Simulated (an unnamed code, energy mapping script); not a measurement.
**EuZn2P2: energy mapping under LDA+U (4.8 eV)**

Aim: the exchange couplings of EuZn2P2 from the energies of a few collinear orders, and the ordering temperature that they give.

Method: LDA with U = 4.8 eV on Eu f, ortho-atomic projectors, occupation width 0.15 eV, rVV10 dispersion, SCF threshold 1e-05 eV; plane waves, U on orthogonalised atomic orbitals unless named otherwise, collinear spin, no spin–orbit coupling, in the unnamed code.

### Step 1. The starting structure

The structure is trigonal, space group P-3m1 (No. 164). Conventional cell: a = 4.064 Å, b = 4.064 Å, c = 6.911 Å, α = 90.00°, β = 90.00°, γ = 120.00°. Nearest to Eu lie 6 P at 3.00 Å. Nearest to Zn lie 4 P at 2.44 to 2.51 Å. Nearest to P lie 4 Zn at 2.44 to 2.51 Å and 3 Eu at 3.00 Å. Farther neighbours are not listed.

The cell comes from a database of computed structures, and need not be the one that the compound takes in experiment.

A Hubbard U penalises fractional filling of the shell. It raises the cost of virtual hops to the neighbours, so couplings that rest on such hops usually weaken. Settings are also changed on purpose: occupation width 0.15 eV, rVV10 dispersion, SCF threshold 1e-05 eV.

### Step 2. One set of occupation matrices for all orders

A corrected shell can settle in several orbital fillings. One parallel run, with an occupation width a fifth wider than the orders use, therefore is to supply the occupation matrices.

Input file input.yaml:

```yaml
crystal:
  lattice:
    - [4.064188119, 0.0, 0.0]
    - [-2.032094059, 3.519690156, 0.0]
    - [0.0, 0.0, 6.91072704]
  atoms:
    - { symbol: Eu, position: [0.0, 0.0, 0.0], spin: 7.0 }
    - { symbol: Zn, position: [0.666666667, 0.333333333, 0.36594143] }
    - { symbol: Zn, position: [0.333333333, 0.666666667, 0.63405857] }
    - { symbol: P, position: [0.666666667, 0.333333333, 0.72976618] }
    - { symbol: P, position: [0.333333333, 0.666666667, 0.27023382] }
magnetization:
  spin_polarized: true
kpoints:
  mp_grid: { grid: [9, 9, 5] }
hamiltonian:
  xc: lda
  hubbard:
    sites: [{ species: Eu, l: f, u_eff: 4.8 }]
    projectors: ortho-atomic
  dispersion: rvv10
scf:
  occupations: { method: fermi_dirac, width: 0.18 }
  convergence: { dr2_threshold: 1.0e-05 }
output:
  eigenvalues: true
```

Run with:

```bash
> dft run input.yaml --threads 4 --pin off --max-ram 8192MiB --backend cpu --events-out ev --progress --plain --runs-dir out
```

The log of the run:

```text
Error: inconsistent input (hamiltonian.dispersion, hamiltonian.xc): `dispersion: rvv10` has no canonical (b, C) pairing for the chosen semilocal exchange/correlation — only rPW86-x + PBE96-c (the original rVV10) and r²SCAN are tabulated
```

It took 0.02 s on 4 threads of Arm Neoverse V1, shared host; peak memory 0.028 GiB.

The program refused the input before any cycle.

The program's message: “Error: inconsistent input (hamiltonian.dispersion, hamiltonian.xc): `dispersion: rvv10` has no canonical (b, C) pairing for the chosen semilocal exchange/correlation — only rPW86-x + PBE96-c (the orig …”

No matrices came of it, so the orders below start without them.

### Step 3. Run 1 (parallel; cell A, 10 atoms)

Each cell gets its own parallel run on the same mesh, so that most of the mesh error cancels in the differences.

Input file input.yaml:

```yaml
crystal:
  lattice:
    - [-4.064188119, 0.0, 0.0]
    - [0.0, 0.0, -6.91072704]
    - [-1.0e-09, -7.039380312, 0.0]
  atoms:
    - { symbol: Eu, position: [0.5, 0.0, 0.5], spin: 7.0 }
    - { symbol: Eu, position: [0.0, 0.0, 0.0], spin: 7.0 }
    - { symbol: Zn, position: [0.0, 0.63405857, 0.333333334] }
    - { symbol: Zn, position: [0.499999999, 0.63405857, 0.833333334] }
    - { symbol: Zn, position: [0.500000001, 0.36594143, 0.166666666] }
    - { symbol: Zn, position: [0.0, 0.36594143, 0.666666666] }
    - { symbol: P, position: [0.0, 0.27023382, 0.333333334] }
    - { symbol: P, position: [0.499999999, 0.27023382, 0.833333334] }
    - { symbol: P, position: [0.500000001, 0.72976618, 0.166666666] }
    - { symbol: P, position: [0.0, 0.72976618, 0.666666666] }
magnetization:
  spin_polarized: true
kpoints:
  mp_grid: { grid: [7, 5, 5] }
hamiltonian:
  xc: lda
  hubbard:
    sites: [{ species: Eu, l: f, u_eff: 4.8 }]
    projectors: ortho-atomic
  dispersion: rvv10
scf:
  occupations: { method: fermi_dirac, width: 0.15 }
  convergence: { dr2_threshold: 1.0e-05 }
output:
  eigenvalues: true
```

The log of the run:

```text
Error: inconsistent input (hamiltonian.dispersion, hamiltonian.xc): `dispersion: rvv10` has no canonical (b, C) pairing for the chosen semilocal exchange/correlation — only rPW86-x + PBE96-c (the original rVV10) and r²SCAN are tabulated
```

The job ended after 0.02 s (4 threads; peak memory 0.028 GiB).

The input was rejected at the start.

The program's message: “Error: inconsistent input (hamiltonian.dispersion, hamiltonian.xc): `dispersion: rvv10` has no canonical (b, C) pairing for the chosen semilocal exchange/correlation — only rPW86-x + PBE96-c (the orig …”

### Step 4. Order 2: parallel, cell B of 10 atoms

A new cell needs its own zero of energy.

input.yaml, the sections that differ from step 3:

```yaml
crystal:
  lattice:
    - [4.064188119, 0.0, 0.0]
    - [-2.032094059, 3.519690156, 0.0]
    - [0.0, 0.0, 13.82145408]
  atoms:
    - { symbol: Eu, position: [0.0, 0.0, 0.0], spin: 7.0 }
    - { symbol: Eu, position: [0.0, 0.0, 0.5], spin: 7.0 }
    - { symbol: Zn, position: [0.666666667, 0.333333333, 0.182970715] }
    - { symbol: Zn, position: [0.666666667, 0.333333333, 0.682970715] }
    - { symbol: Zn, position: [0.333333333, 0.666666667, 0.317029285] }
    - { symbol: Zn, position: [0.333333333, 0.666666667, 0.817029285] }
    - { symbol: P, position: [0.666666667, 0.333333333, 0.36488309] }
    - { symbol: P, position: [0.666666667, 0.333333333, 0.86488309] }
    - { symbol: P, position: [0.333333333, 0.666666667, 0.13511691] }
    - { symbol: P, position: [0.333333333, 0.666666667, 0.63511691] }
kpoints:
  mp_grid: { grid: [9, 9, 3] }
# magnetization, hamiltonian, scf, output: as in step 3
```

The log of the run:

```text
Error: inconsistent input (hamiltonian.dispersion, hamiltonian.xc): `dispersion: rvv10` has no canonical (b, C) pairing for the chosen semilocal exchange/correlation — only rPW86-x + PBE96-c (the original rVV10) and r²SCAN are tabulated
```

Run time: 0.02 s. Hardware: 4 threads; peak memory 0.028 GiB.

The program refused the input before any cycle.

The program's message: “Error: inconsistent input (hamiltonian.dispersion, hamiltonian.xc): `dispersion: rvv10` has no canonical (b, C) pairing for the chosen semilocal exchange/correlation — only rPW86-x + PBE96-c (the orig …”

### Step 5. Order 3: parallel, cell C of 15 atoms

A new cell needs its own zero of energy.

Input file input.yaml:

```yaml
crystal:
  lattice:
    - [-4.064188119, 0.0, 0.0]
    - [2.032094059, -3.519690156, -6.91072704]
    - [-1.0e-09, -7.039380312, 6.91072704]
  atoms:
    - { symbol: Eu, position: [0.333333333, 0.666666667, 0.666666667], spin: 7.0 }
    - { symbol: Eu, position: [0.666666667, 0.333333333, 0.333333333], spin: 7.0 }
    - { symbol: Eu, position: [0.0, 0.0, 0.0], spin: 7.0 }
    - { symbol: Zn, position: [0.655797301, 0.311594602, 0.677536032] }
    - { symbol: Zn, position: [0.989130634, 0.978261269, 0.344202699] }
    - { symbol: Zn, position: [0.322463967, 0.644927936, 0.010869366] }
    - { symbol: Zn, position: [0.010869366, 0.021738731, 0.655797301] }
    - { symbol: Zn, position: [0.344202699, 0.688405398, 0.322463968] }
    - { symbol: Zn, position: [0.677536033, 0.355072064, 0.989130634] }
    - { symbol: P, position: [0.534522384, 0.069044769, 0.798810949] }
    - { symbol: P, position: [0.867855717, 0.735711436, 0.465477616] }
    - { symbol: P, position: [0.201189051, 0.402378102, 0.132144282] }
    - { symbol: P, position: [0.132144283, 0.264288564, 0.534522384] }
    - { symbol: P, position: [0.465477616, 0.930955231, 0.201189051] }
    - { symbol: P, position: [0.798810949, 0.597621898, 0.867855718] }
magnetization:
  spin_polarized: true
kpoints:
  mp_grid: { grid: [8, 8, 4] }
hamiltonian:
  xc: lda
  hubbard:
    sites: [{ species: Eu, l: f, u_eff: 4.8 }]
    projectors: ortho-atomic
  dispersion: rvv10
scf:
  occupations: { method: fermi_dirac, width: 0.15 }
  convergence: { dr2_threshold: 1.0e-05 }
output:
  eigenvalues: true
```

The log of the run:

```text
Error: inconsistent input (hamiltonian.dispersion, hamiltonian.xc): `dispersion: rvv10` has no canonical (b, C) pairing for the chosen semilocal exchange/correlation — only rPW86-x + PBE96-c (the original rVV10) and r²SCAN are tabulated
```

Run time: 0.02 s. Hardware: 4 threads; peak memory 0.028 GiB.

The program refused the input before any cycle.

The program's message: “Error: inconsistent input (hamiltonian.dispersion, hamiltonian.xc): `dispersion: rvv10` has no canonical (b, C) pairing for the chosen semilocal exchange/correlation — only rPW86-x + PBE96-c (the orig …”

### Step 6. Parallel start in cell D (10 atoms)

A new cell needs its own zero of energy.

input.yaml, the sections that differ from step 5:

```yaml
crystal:
  lattice:
    - [-4.064188119, 0.0, 0.0]
    - [1.0e-09, 7.039380312, 0.0]
    - [2.032094059, -3.519690156, -6.91072704]
  atoms:
    - { symbol: Eu, position: [0.0, 0.0, 0.0], spin: 7.0 }
    - { symbol: Eu, position: [0.5, 0.5, 0.0], spin: 7.0 }
    - { symbol: Zn, position: [0.317029284, 0.983695951, 0.63405857] }
    - { symbol: Zn, position: [0.817029285, 0.483695952, 0.63405857] }
    - { symbol: Zn, position: [0.682970716, 0.016304049, 0.36594143] }
    - { symbol: Zn, position: [0.182970715, 0.516304048, 0.36594143] }
    - { symbol: P, position: [0.13511691, 0.801783576, 0.27023382] }
    - { symbol: P, position: [0.63511691, 0.301783577, 0.27023382] }
    - { symbol: P, position: [0.86488309, 0.198216424, 0.72976618] }
    - { symbol: P, position: [0.36488309, 0.698216423, 0.72976618] }
kpoints:
  mp_grid: { grid: [8, 5, 8] }
# magnetization, hamiltonian, scf, output: as in step 5
```

The log of the run:

```text
Error: inconsistent input (hamiltonian.dispersion, hamiltonian.xc): `dispersion: rvv10` has no canonical (b, C) pairing for the chosen semilocal exchange/correlation — only rPW86-x + PBE96-c (the original rVV10) and r²SCAN are tabulated
```

The job ended after 0.02 s (4 threads; peak memory 0.028 GiB).

The input was rejected at the start.

The program's message: “Error: inconsistent input (hamiltonian.dispersion, hamiltonian.xc): `dispersion: rvv10` has no canonical (b, C) pairing for the chosen semilocal exchange/correlation — only rPW86-x + PBE96-c (the orig …”

### Step 7. Run 5 (parallel; cell E, 15 atoms)

A new cell needs its own zero of energy.

Input file input.yaml:

```yaml
crystal:
  lattice:
    - [4.064188119, 0.0, 0.0]
    - [-2.032094059, 3.519690156, 0.0]
    - [0.0, 0.0, 20.73218112]
  atoms:
    - { symbol: Eu, position: [0.0, 0.0, 0.0], spin: 7.0 }
    - { symbol: Eu, position: [0.0, 0.0, 0.333333333], spin: 7.0 }
    - { symbol: Eu, position: [0.0, 0.0, 0.666666667], spin: 7.0 }
    - { symbol: Zn, position: [0.666666667, 0.333333333, 0.121980477] }
    - { symbol: Zn, position: [0.666666667, 0.333333333, 0.45531381] }
    - { symbol: Zn, position: [0.666666667, 0.333333333, 0.788647143] }
    - { symbol: Zn, position: [0.333333333, 0.666666667, 0.211352857] }
    - { symbol: Zn, position: [0.333333333, 0.666666667, 0.54468619] }
    - { symbol: Zn, position: [0.333333333, 0.666666667, 0.878019523] }
    - { symbol: P, position: [0.666666667, 0.333333333, 0.243255393] }
    - { symbol: P, position: [0.666666667, 0.333333333, 0.576588727] }
    - { symbol: P, position: [0.666666667, 0.333333333, 0.90992206] }
    - { symbol: P, position: [0.333333333, 0.666666667, 0.09007794] }
    - { symbol: P, position: [0.333333333, 0.666666667, 0.423411273] }
    - { symbol: P, position: [0.333333333, 0.666666667, 0.756744607] }
magnetization:
  spin_polarized: true
kpoints:
  mp_grid: { grid: [9, 9, 2] }
hamiltonian:
  xc: lda
  hubbard:
    sites: [{ species: Eu, l: f, u_eff: 4.8 }]
    projectors: ortho-atomic
  dispersion: rvv10
scf:
  occupations: { method: fermi_dirac, width: 0.15 }
  convergence: { dr2_threshold: 1.0e-05 }
output:
  eigenvalues: true
```

The log of the run:

```text
Error: inconsistent input (hamiltonian.dispersion, hamiltonian.xc): `dispersion: rvv10` has no canonical (b, C) pairing for the chosen semilocal exchange/correlation — only rPW86-x + PBE96-c (the original rVV10) and r²SCAN are tabulated
```

Run time: 0.02 s. Hardware: 4 threads; peak memory 0.028 GiB.

The input was rejected at the start.

The program's message: “Error: inconsistent input (hamiltonian.dispersion, hamiltonian.xc): `dispersion: rvv10` has no canonical (b, C) pairing for the chosen semilocal exchange/correlation — only rPW86-x + PBE96-c (the orig …”

### Step 8. Mapping onto a Heisenberg model

Each energy difference is a sum of couplings weighted by the pairs that the order reverses. A few near shells are fitted to the differences by least squares. Energies are those extrapolated to zero occupation width, not the free energies F.

No pair of orders in one cell converged with its signs kept, so no coupling can be fitted.

### Step 9. What came out

| Item | Value |
| --- | --- |
| couplings | not obtained |

What this shows: The program refused these inputs, so nothing was computed.

[Logs and program files are shortened in this print: banners, set-up blocks, solver, clock and traceback lines can be left out without a mark of their own.]

[Logs are printed without paths, hosts, clocks, repeated set-up lines and the standing remarks that a program may print on its own settings, such as how far it seeks lower states.]

[Hosts, paths, dates, database ids (printed as entryN), source tags and the programs' standing remarks are cut or masked in the printed files.]

[Where a cell is said to come from a database of computed structures, the database is the Materials Project.]
